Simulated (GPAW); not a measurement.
## Cost against accuracy in the optics of SiO2

How far do the settings move the optical read-outs of SiO2?

Method: DFT, PBE, plane-wave PAW (GPAW data sets), scalar-relativistic, RPA, optical limit, in GPAW 26.7.0.

**1. The starting structure**

Symmetry: P3_221, No. 154, trigonal system. The conventional cell has a = 4.916 Å, b = 4.916 Å, c = 5.408 Å, α = 90.00°, β = 90.00°, γ = 120.00°. Nearest to Si lie 4 O at 1.61 Å. Nearest to O lie 2 Si at 1.61 Å. Farther neighbours and most contacts between anions are not listed.

As a file:

```cif
data_structure
_symmetry_space_group_name_H-M 'P 1'
_symmetry_Int_Tables_number 1
_cell_length_a 4.9164
_cell_length_b 4.9164
_cell_length_c 5.4084
_cell_angle_alpha 90.000
_cell_angle_beta 90.000
_cell_angle_gamma 120.000
_cell_volume 113.21
loop_
_atom_site_label
_atom_site_type_symbol
_atom_site_fract_x
_atom_site_fract_y
_atom_site_fract_z
_atom_site_occupancy
Si1 Si 0.53027 0.53027 0.00000 1
Si2 Si 0.00000 0.46973 0.33333 1
Si3 Si 0.46973 0.00000 0.66667 1
O4 O 0.58646 0.85404 0.88109 1
O5 O 0.14596 0.73242 0.54775 1
O6 O 0.26758 0.41354 0.21442 1
O7 O 0.85404 0.58646 0.11891 1
O8 O 0.73242 0.14596 0.45225 1
O9 O 0.41354 0.26758 0.78558 1
```

**2. Ground state**

First the ground state: is it a metal or has it a gap?

This step: DFT, PBE, plane-wave PAW (GPAW data sets), scalar-relativistic, ground state (GPAW 26.7.0).

Input file gs.py:

```python
from ase import Atoms
from ase.dft.bandgap import bandgap
from gpaw import GPAW, PW, FermiDirac

atoms = Atoms(['Si', 'Si', 'Si', 'O', 'O', 'O', 'O', 'O', 'O'],
              cell=[[4.916360000000, 0.000000000000, 0.000000000000],
                    [-2.458180000000, 4.257692654100, 0.000000000000],
                    [0.000000000000, 0.000000000000, 5.408400000000]],
              scaled_positions=[[0.530270000000, 0.530270000000, 0.000000000000],
                                [0.000000000000, 0.469730000000, 0.333333333300],
                                [0.469730000000, 0.000000000000, 0.666666666700],
                                [0.586460000000, 0.854040000000, 0.881086666700],
                                [0.145960000000, 0.732420000000, 0.547753333300],
                                [0.267580000000, 0.413540000000, 0.214420000000],
                                [0.854040000000, 0.586460000000, 0.118913333300],
                                [0.732420000000, 0.145960000000, 0.452246666700],
                                [0.413540000000, 0.267580000000, 0.785580000000]],
              pbc=[True, True, True])
atoms.calc = GPAW(mode=PW(550), xc='PBE', kpts={'size': (6, 6, 5), 'gamma': True},
                  occupations=FermiDirac(0.05), maxiter=150, txt='gs.txt')
print('energy (eV)', atoms.get_potential_energy())
print('Fermi level (eV)', atoms.calc.get_fermi_level())
print('valence electrons', atoms.calc.get_number_of_electrons())
print('gap (eV)', bandgap(atoms.calc, output=None)[0])
print('direct gap (eV)', bandgap(atoms.calc, direct=True, output=None)[0])
atoms.calc.write('gs.gpw')
```

The run is started by

```sh
OMP_NUM_THREADS=1 python gs.py
```

Numbers of over 12 decimals in the logs are rounded to 6 here.

The log of the run:

```text
__  _  _
 | _ |_)|_||  |
 |__||  | ||/\| - 26.7.0

Versions:
  Python: 3.12.14
  ASE:    3.29.0
  Numpy:  2.5.5
  Scipy:  1.18.1
  Libxc:  7.0.0

Input parameters:
  mode=PW(ecut=550.0),
  kpts=MonkhorstPack(size=(6, 6, 5), gamma=True),
  maxiter=150,
  occupations=Occupations(name='fermi-dirac', width=0.05, fixmagmom=False),
  xc=XC(name='PBE')

Diagonalizing LCAO Hamiltonian
Converting LCAO to pw mode

[...]
|         31 |        13.655 |     0.000 |
|         32 |        14.518 |     0.000 |

Gap: 6.010 eV
Transition (v -> c):
  (s=0, k=36, n=23, [0.33, 0.33, 0.00]) -> (s=0, k=0, n=24, [0.00, 0.00, 0.00])
Direct/indirect transitions are different
Direct gap: 6.330 eV
Transition at: (s=0, k=0, n=23, [0.00, 0.00, 0.00])

--- standard output ---
energy (eV) -70.355975
Fermi level (eV) 2.681039
valence electrons 48.0
gap (eV) 6.010498
direct gap (eV) 6.329880
[key lines of the parts left out:]
Converged in 9 steps
Free energy:     -70.355975
dipole moment: (-5.237186, -9.071072, -11.522469)  # |e|*Ang
```

Wall time 1.9 min (1 thread of Arm Neoverse V1, shared host); peak memory 0.31 GiB.

Read-outs, printed or worked out from the files:

```
energy                 : -70.3560 eV
Fermi energy           : 2.681 eV
gap on the k-mesh      : 6.010 eV
direct gap on the mesh : 6.330 eV
electrons              : 48
```

There is a gap, 6.01 eV on this mesh (points off the mesh can give less), so no carriers' term is needed.

**3. Bands for the response**

The response needs many more empty bands than the density does.

This step: DFT, PBE, plane-wave PAW (GPAW data sets), scalar-relativistic, bands at fixed density (GPAW 26.7.0).

Input file nscf.py:

```python
from ase.dft.bandgap import bandgap
from gpaw import GPAW, FermiDirac

calc = GPAW('gs.gpw').fixed_density(kpts={'size': (6, 6, 5), 'gamma': True}, nbands=72, convergence={'bands': 66},
                                    occupations=FermiDirac(0.001), txt='nscf.txt')
print('gap (eV)', bandgap(calc, output=None)[0])
print('direct gap (eV)', bandgap(calc, direct=True, output=None)[0])
print('top band over the Fermi level (eV)', min(calc.get_eigenvalues(kpt=k)[65] for k in range(len(calc.get_ibz_k_points()))) - calc.get_fermi_level())
calc.write('full.gpw', mode='all')
```

The run is started by

```sh
OMP_NUM_THREADS=1 python nscf.py
```

The log of the run:

```text
Diagonalizing LCAO Hamiltonian
Converting LCAO to pw mode
convergence criteria:
- Maximum integral of absolute [eigenst]ate change: 4e-08 eV^2 / valence electron
maximum number of iterations: 150

SCF iterations
|iter     |      energy | eigst |  dens |
|iter:   1||             | +3.30 |       |
|iter:   2||             | +2.13 |       |
|iter:   3||             | +1.08 |       |
[...]
|iter:  19||             | -6.94 |       |
|iter:  20||             | -7.33 |       |
|iter:  21||             | -7.61c|       |
SCF steps: 21
  __  _  _
 | _ |_)|_||  |
 |__||  | ||/\| - 26.7.0

Versions:
  Python: 3.12.14
  ASE:    3.29.0
  Numpy:  2.5.5
  Scipy:  1.18.1
  Libxc:  7.0.0

Input parameters:
  mode=PW(ecut=550.0),
  convergence={'bands': 66},
  gpts=array([27, 27, 30]),
  kpts=MonkhorstPack(size=(6, 6, 5), gamma=True),
  maxiter=150,
  nbands=72,
  occupations=Occupations(name='fermi-dirac', width=0.001, fixmagmom=False),
  parallel={},
  xc=XC(name='PBE')

--- standard output ---
gap (eV) 6.010498
direct gap (eV) 6.329880
top band over the Fermi level (eV) 26.302198
```

Elapsed: 8.7 min, on 1 thread; peak memory 0.46 GiB.

**4. Dielectric function, RPA**

Transitions between filled and empty bands, summed over the zone, give the optical response, so mesh, band count and broadening shape it.

The induced potential is part of this response.

This step: DFT, PBE, plane-wave PAW (GPAW data sets), scalar-relativistic, RPA, optical limit (GPAW 26.7.0).

Input file df.py:

```python
from gpaw.response.df import DielectricFunction

df = DielectricFunction('full.gpw', frequencies={'type': 'nonlinear', 'domega0': 0.03, 'omega2': 8},
                        ecut=50,
                        eta=0.12,
                        nbands=66,
                        txt='df.txt')
for direction in ['x', 'z']:
    df.get_dielectric_function(xc='RPA', direction=direction, filename=f'df_{direction}.csv')
```

The run is started by

```sh
OMP_NUM_THREADS=1 python df.py
```

The log of the run:

```text
Using integrator: PointIntegrator
NonLinearFrequencyDescriptor(from 0.000 to 48.709 eV, 462 points)
Nonperiodic BCs:  [False False False]
Using integrator: PointIntegrator
NonLinearFrequencyDescriptor(from 0.000 to 48.709 eV, 462 points)
Nonperiodic BCs:  [False False False]

Calculating chi0 body with:
    Ground state adapter containing:
    Number of spins: 1
    Number of kpoints: 180
    Number of irreducible kpoints: 55
    Number of completely occupied states: 24
    Number of partially occupied states: 24

    Linear response parametrization:
    q_c: [0.0, 0.0, 0.0]
[...]
Calculating chi0 optical extensions with:
    Ground state adapter containing:
    Number of spins: 1
    Number of kpoints: 180
    Number of irreducible kpoints: 55
    Number of completely occupied states: 24
    Number of partially occupied states: 24

    Linear response parametrization:
    Number of frequency points: 462
    Planewave cutoff: 50.0
    Number of bands: 66
    Number of planewaves: 85
    Broadening (eta): 0.12
Integrating chi0 head and wings.

Symmetries of q_c:
    Direct symmetries (Uq -> q): 2
    Indirect symmetries (TUq -> q): 2
In total 4 allowed symmetries.

55 groups of equivalent kpoints. 69.444444% reduction.

Integral kind: spectral function wings
```

Run time: 60 s. Hardware: 1 thread; peak memory 0.39 GiB.

Read-outs, printed or worked out from the files:

- electronic dielectric constant ε∞, mean over x, y and z (by symmetry where fewer were run): 2.321

Sum at mesh points, not converged in k; values under the direct gap are tails of Lorentzian lines. Im ε against photon energy; read off at these points:

```csv
photon energy (eV),E ∥ x,E ∥ z
0.00,0,0
0.50,9.7e-4,0.00102
1.00,0.00197,0.00206
1.50,0.00302,0.00316
2.00,0.00416,0.00434
2.50,0.00541,0.00566
3.00,0.00683,0.00715
3.50,0.00849,0.00890
4.00,0.0105,0.0110
4.50,0.0130,0.0136
5.00,0.0162,0.0170
5.50,0.0206,0.0217
6.00,0.0273,0.0287
6.50,0.0409,0.0408
7.00,0.0719,0.0698
7.50,0.249,0.241
8.00,0.605,0.764
8.50,0.689,0.713
9.00,1.29,1.63
9.50,1.95,2.57
9.68,2.23,3.10
10.00,2.72,2.81
10.50,2.95,2.32
11.00,2.37,2.27
11.50,1.95,1.77
12.00,1.81,2.06
12.50,1.90,1.77
13.00,1.89,2.07
13.50,1.87,1.80
```

The Im ε (E ∥ x) has its highest peak at 10.4 eV. 

**5. Scissors of 2 eV**

The gap is opened by hand; the transitions move up and the static response falls.

df.py: that of step 4 with these lines changed.

```diff
@@ -6,2 +6,3 @@
                         nbands=66,
+                        eshift=2,
                         txt='df.txt')
```

The run is started by

```sh
OMP_NUM_THREADS=1 python df.py
```

The log of the run:

```text
Using integrator: PointIntegrator
NonLinearFrequencyDescriptor(from 0.000 to 48.709 eV, 462 points)
Nonperiodic BCs:  [False False False]
Using integrator: PointIntegrator
NonLinearFrequencyDescriptor(from 0.000 to 48.709 eV, 462 points)
Nonperiodic BCs:  [False False False]

Calculating chi0 body with:
    Ground state adapter containing:
    Number of spins: 1
    Number of kpoints: 180
    Number of irreducible kpoints: 55
    Number of completely occupied states: 24
    Number of partially occupied states: 24

    Linear response parametrization:
    q_c: [0.0, 0.0, 0.0]
[...]
Calculating chi0 optical extensions with:
    Ground state adapter containing:
    Number of spins: 1
    Number of kpoints: 180
    Number of irreducible kpoints: 55
    Number of completely occupied states: 24
    Number of partially occupied states: 24

    Linear response parametrization:
    Number of frequency points: 462
    Planewave cutoff: 50.0
    Number of bands: 66
    Number of planewaves: 85
    Broadening (eta): 0.12
Integrating chi0 head and wings.

Symmetries of q_c:
    Direct symmetries (Uq -> q): 2
    Indirect symmetries (TUq -> q): 2
In total 4 allowed symmetries.

55 groups of equivalent kpoints. 69.444444% reduction.

Integral kind: spectral function wings
```

The job ended after 63 s (1 thread; peak memory 0.39 GiB).

Read-outs, printed or worked out from the files:

```
electronic dielectric constant ε∞, mean over x, y and z (by symmetry where fewer were run) : 2.155
```

The runs together, line E ∥ x. Im ε, E ∥ x against photon energy; read off at these points:

```csv
photon energy (eV),base run,scissors of 2 eV
0.00,0,0
0.50,9.7e-4,6.0e-4
1.00,0.00197,0.00122
1.50,0.00302,0.00185
2.00,0.00416,0.00252
2.50,0.00541,0.00323
3.00,0.00683,0.00400
3.50,0.00849,0.00486
4.00,0.0105,0.00583
4.50,0.0130,0.00693
5.00,0.0162,0.00823
5.50,0.0206,0.00977
6.00,0.0273,0.0117
6.50,0.0409,0.0141
7.00,0.0719,0.0172
7.50,0.249,0.0216
8.00,0.605,0.0282
8.50,0.689,0.0418
9.00,1.29,0.0730
9.50,1.95,0.244
10.00,2.72,0.602
10.50,2.95,0.695
11.00,2.37,1.29
11.50,1.95,1.95
12.00,1.81,2.72
12.42,1.86,3.04
12.50,1.90,2.94
13.00,1.89,2.38
13.50,1.87,1.96
```

ε∞ goes from 2.32 to 2.16, at about the same cost with the bands' step included (this step alone took 63 s, against 60 s).

The Im ε, E ∥ x (base run) has its highest peak at 10.4 eV. 

**6. Scissors of 3 eV**

A scissors shift moves all empty bands up rigidly, as a cheap stand-in for the quasiparticle correction.

df.py: that of step 5 with these lines changed.

```diff
@@ -6,3 +6,3 @@
                         nbands=66,
-                        eshift=2,
+                        eshift=3,
                         txt='df.txt')
```

The run is started by

```sh
OMP_NUM_THREADS=1 python df.py
```

The log of the run:

```text
Using integrator: PointIntegrator
NonLinearFrequencyDescriptor(from 0.000 to 48.709 eV, 462 points)
Nonperiodic BCs:  [False False False]
Using integrator: PointIntegrator
NonLinearFrequencyDescriptor(from 0.000 to 48.709 eV, 462 points)
Nonperiodic BCs:  [False False False]

Calculating chi0 body with:
    Ground state adapter containing:
    Number of spins: 1
    Number of kpoints: 180
    Number of irreducible kpoints: 55
    Number of completely occupied states: 24
    Number of partially occupied states: 24

    Linear response parametrization:
    q_c: [0.0, 0.0, 0.0]
[...]
Calculating chi0 optical extensions with:
    Ground state adapter containing:
    Number of spins: 1
    Number of kpoints: 180
    Number of irreducible kpoints: 55
    Number of completely occupied states: 24
    Number of partially occupied states: 24

    Linear response parametrization:
    Number of frequency points: 462
    Planewave cutoff: 50.0
    Number of bands: 66
    Number of planewaves: 85
    Broadening (eta): 0.12
Integrating chi0 head and wings.

Symmetries of q_c:
    Direct symmetries (Uq -> q): 2
    Indirect symmetries (TUq -> q): 2
In total 4 allowed symmetries.

55 groups of equivalent kpoints. 69.444444% reduction.

Integral kind: spectral function wings
```

Elapsed: 59 s, on 1 thread; peak memory 0.39 GiB.

This step gave:

```
electronic dielectric constant ε∞, mean over x, y and z (by symmetry where fewer were run) : 2.088
```

The Im ε, E ∥ x has structure finer than the step of the table below, so its rows give means over 0.5 eV, whole bins alone (the curve runs from 0 to 14.0 eV). Peaks (eV: height): base run 10.45: 3.02; scissors of 3 eV 13.43: 3.04.

The runs together, line E ∥ x. The Im ε, E ∥ x by photon energy; means over each step:

```csv
photon energy (eV),base run,scissors of 3 eV
0.5,9.7e-4,4.9e-4
1.0,0.00198,9.9e-4
1.5,0.00303,0.00150
2.0,0.00416,0.00203
2.5,0.00541,0.00259
3.0,0.00684,0.00320
3.5,0.00850,0.00386
4.0,0.0105,0.00458
4.5,0.0130,0.00540
5.0,0.0162,0.00633
5.5,0.0207,0.00740
6.0,0.0276,0.00866
6.5,0.0420,0.0102
7.0,0.0752,0.0121
7.5,0.220,0.0145
8.0,0.591,0.0176
8.5,0.790,0.0220
9.0,1.29,0.0288
9.5,1.99,0.0431
10.0,2.62,0.0766
10.5,2.87,0.222
11.0,2.35,0.591
11.5,1.97,0.792
12.0,1.82,1.30
12.5,1.90,1.99
13.0,1.89,2.62
13.5,1.89,2.88
```

ε∞ goes from 2.32 to 2.09, at about the same cost with the bands' step included (this step alone took 59 s, against 60 s).

**7. ALDA kernel**

The adiabatic LDA kernel adds short-range exchange and correlation to the response; in crystals it binds no excitons.

This step: DFT, PBE, plane-wave PAW (GPAW data sets), scalar-relativistic, linear-response TDDFT with the ALDA kernel, optical limit (GPAW 26.7.0).

Input file df.py:

```python
from gpaw.response.df import DielectricFunction

df = DielectricFunction('full.gpw', frequencies={'type': 'nonlinear', 'domega0': 0.03, 'omega2': 8},
                        ecut=50,
                        eta=0.12,
                        nbands=66,
                        txt='df.txt')
for direction in ['x', 'z']:
    df.get_dielectric_function(xc='ALDA', direction=direction, filename=f'df_{direction}.csv')
```

The run is started by

```sh
OMP_NUM_THREADS=1 python df.py
```

The log of the run:

```text
Using integrator: PointIntegrator
NonLinearFrequencyDescriptor(from 0.000 to 48.709 eV, 462 points)
Nonperiodic BCs:  [False False False]
Using integrator: PointIntegrator
NonLinearFrequencyDescriptor(from 0.000 to 48.709 eV, 462 points)
Nonperiodic BCs:  [False False False]

Calculating chi0 body with:
    Ground state adapter containing:
    Number of spins: 1
    Number of kpoints: 180
    Number of irreducible kpoints: 55
    Number of completely occupied states: 24
    Number of partially occupied states: 24

    Linear response parametrization:
    q_c: [0.0, 0.0, 0.0]
[...]
Calculating chi0 optical extensions with:
    Ground state adapter containing:
    Number of spins: 1
    Number of kpoints: 180
    Number of irreducible kpoints: 55
    Number of completely occupied states: 24
    Number of partially occupied states: 24

    Linear response parametrization:
    Number of frequency points: 462
    Planewave cutoff: 50.0
    Number of bands: 66
    Number of planewaves: 85
    Broadening (eta): 0.12
Integrating chi0 head and wings.

Symmetries of q_c:
    Direct symmetries (Uq -> q): 2
    Indirect symmetries (TUq -> q): 2
In total 4 allowed symmetries.

55 groups of equivalent kpoints. 69.444444% reduction.

Integral kind: spectral function wings
```

It took 74 s on 1 thread; peak memory 0.75 GiB.

Read-outs, printed or worked out from the files:

* electronic dielectric constant ε∞, mean over x, y and z (by symmetry where fewer were run): 2.376

The runs together, line E ∥ x. Im ε, E ∥ x against photon energy; read off at these points:

```csv
photon energy (eV),base run,ALDA kernel
0.00,0,0
0.50,9.7e-4,0.00102
1.00,0.00197,0.00208
1.50,0.00302,0.00318
2.00,0.00416,0.00437
2.50,0.00541,0.00569
3.00,0.00683,0.00718
3.50,0.00849,0.00893
4.00,0.0105,0.0110
4.50,0.0130,0.0136
5.00,0.0162,0.0170
5.50,0.0206,0.0216
6.00,0.0273,0.0287
6.50,0.0409,0.0428
7.00,0.0719,0.0747
7.50,0.249,0.257
8.00,0.605,0.631
8.50,0.689,0.711
9.00,1.29,1.36
9.50,1.95,2.06
10.00,2.72,2.87
10.38,3.02,3.13
10.50,2.95,3.00
11.00,2.37,2.38
11.50,1.95,2.02
12.00,1.81,2.03
12.50,1.90,2.16
13.00,1.89,2.05
13.50,1.87,2.05
```

ε∞ goes from 2.32 to 2.38, at about the same cost with the bands' step included (this step alone took 74 s, against 60 s).

The Im ε, E ∥ x (base run) has its highest peak at 10.4 eV. 

(Part 1 of 2 ends here.)

[Machine, clock and banner lines and Python warnings are left out of the logs.]

[Logs are printed without paths, hosts, clocks, repeated set-up lines and the standing remarks that a program may print on its own settings, such as how far it seeks lower states.]

[Hosts, paths, dates, database ids (printed as entryN), source tags and the programs' standing remarks are cut or masked in the printed files.]
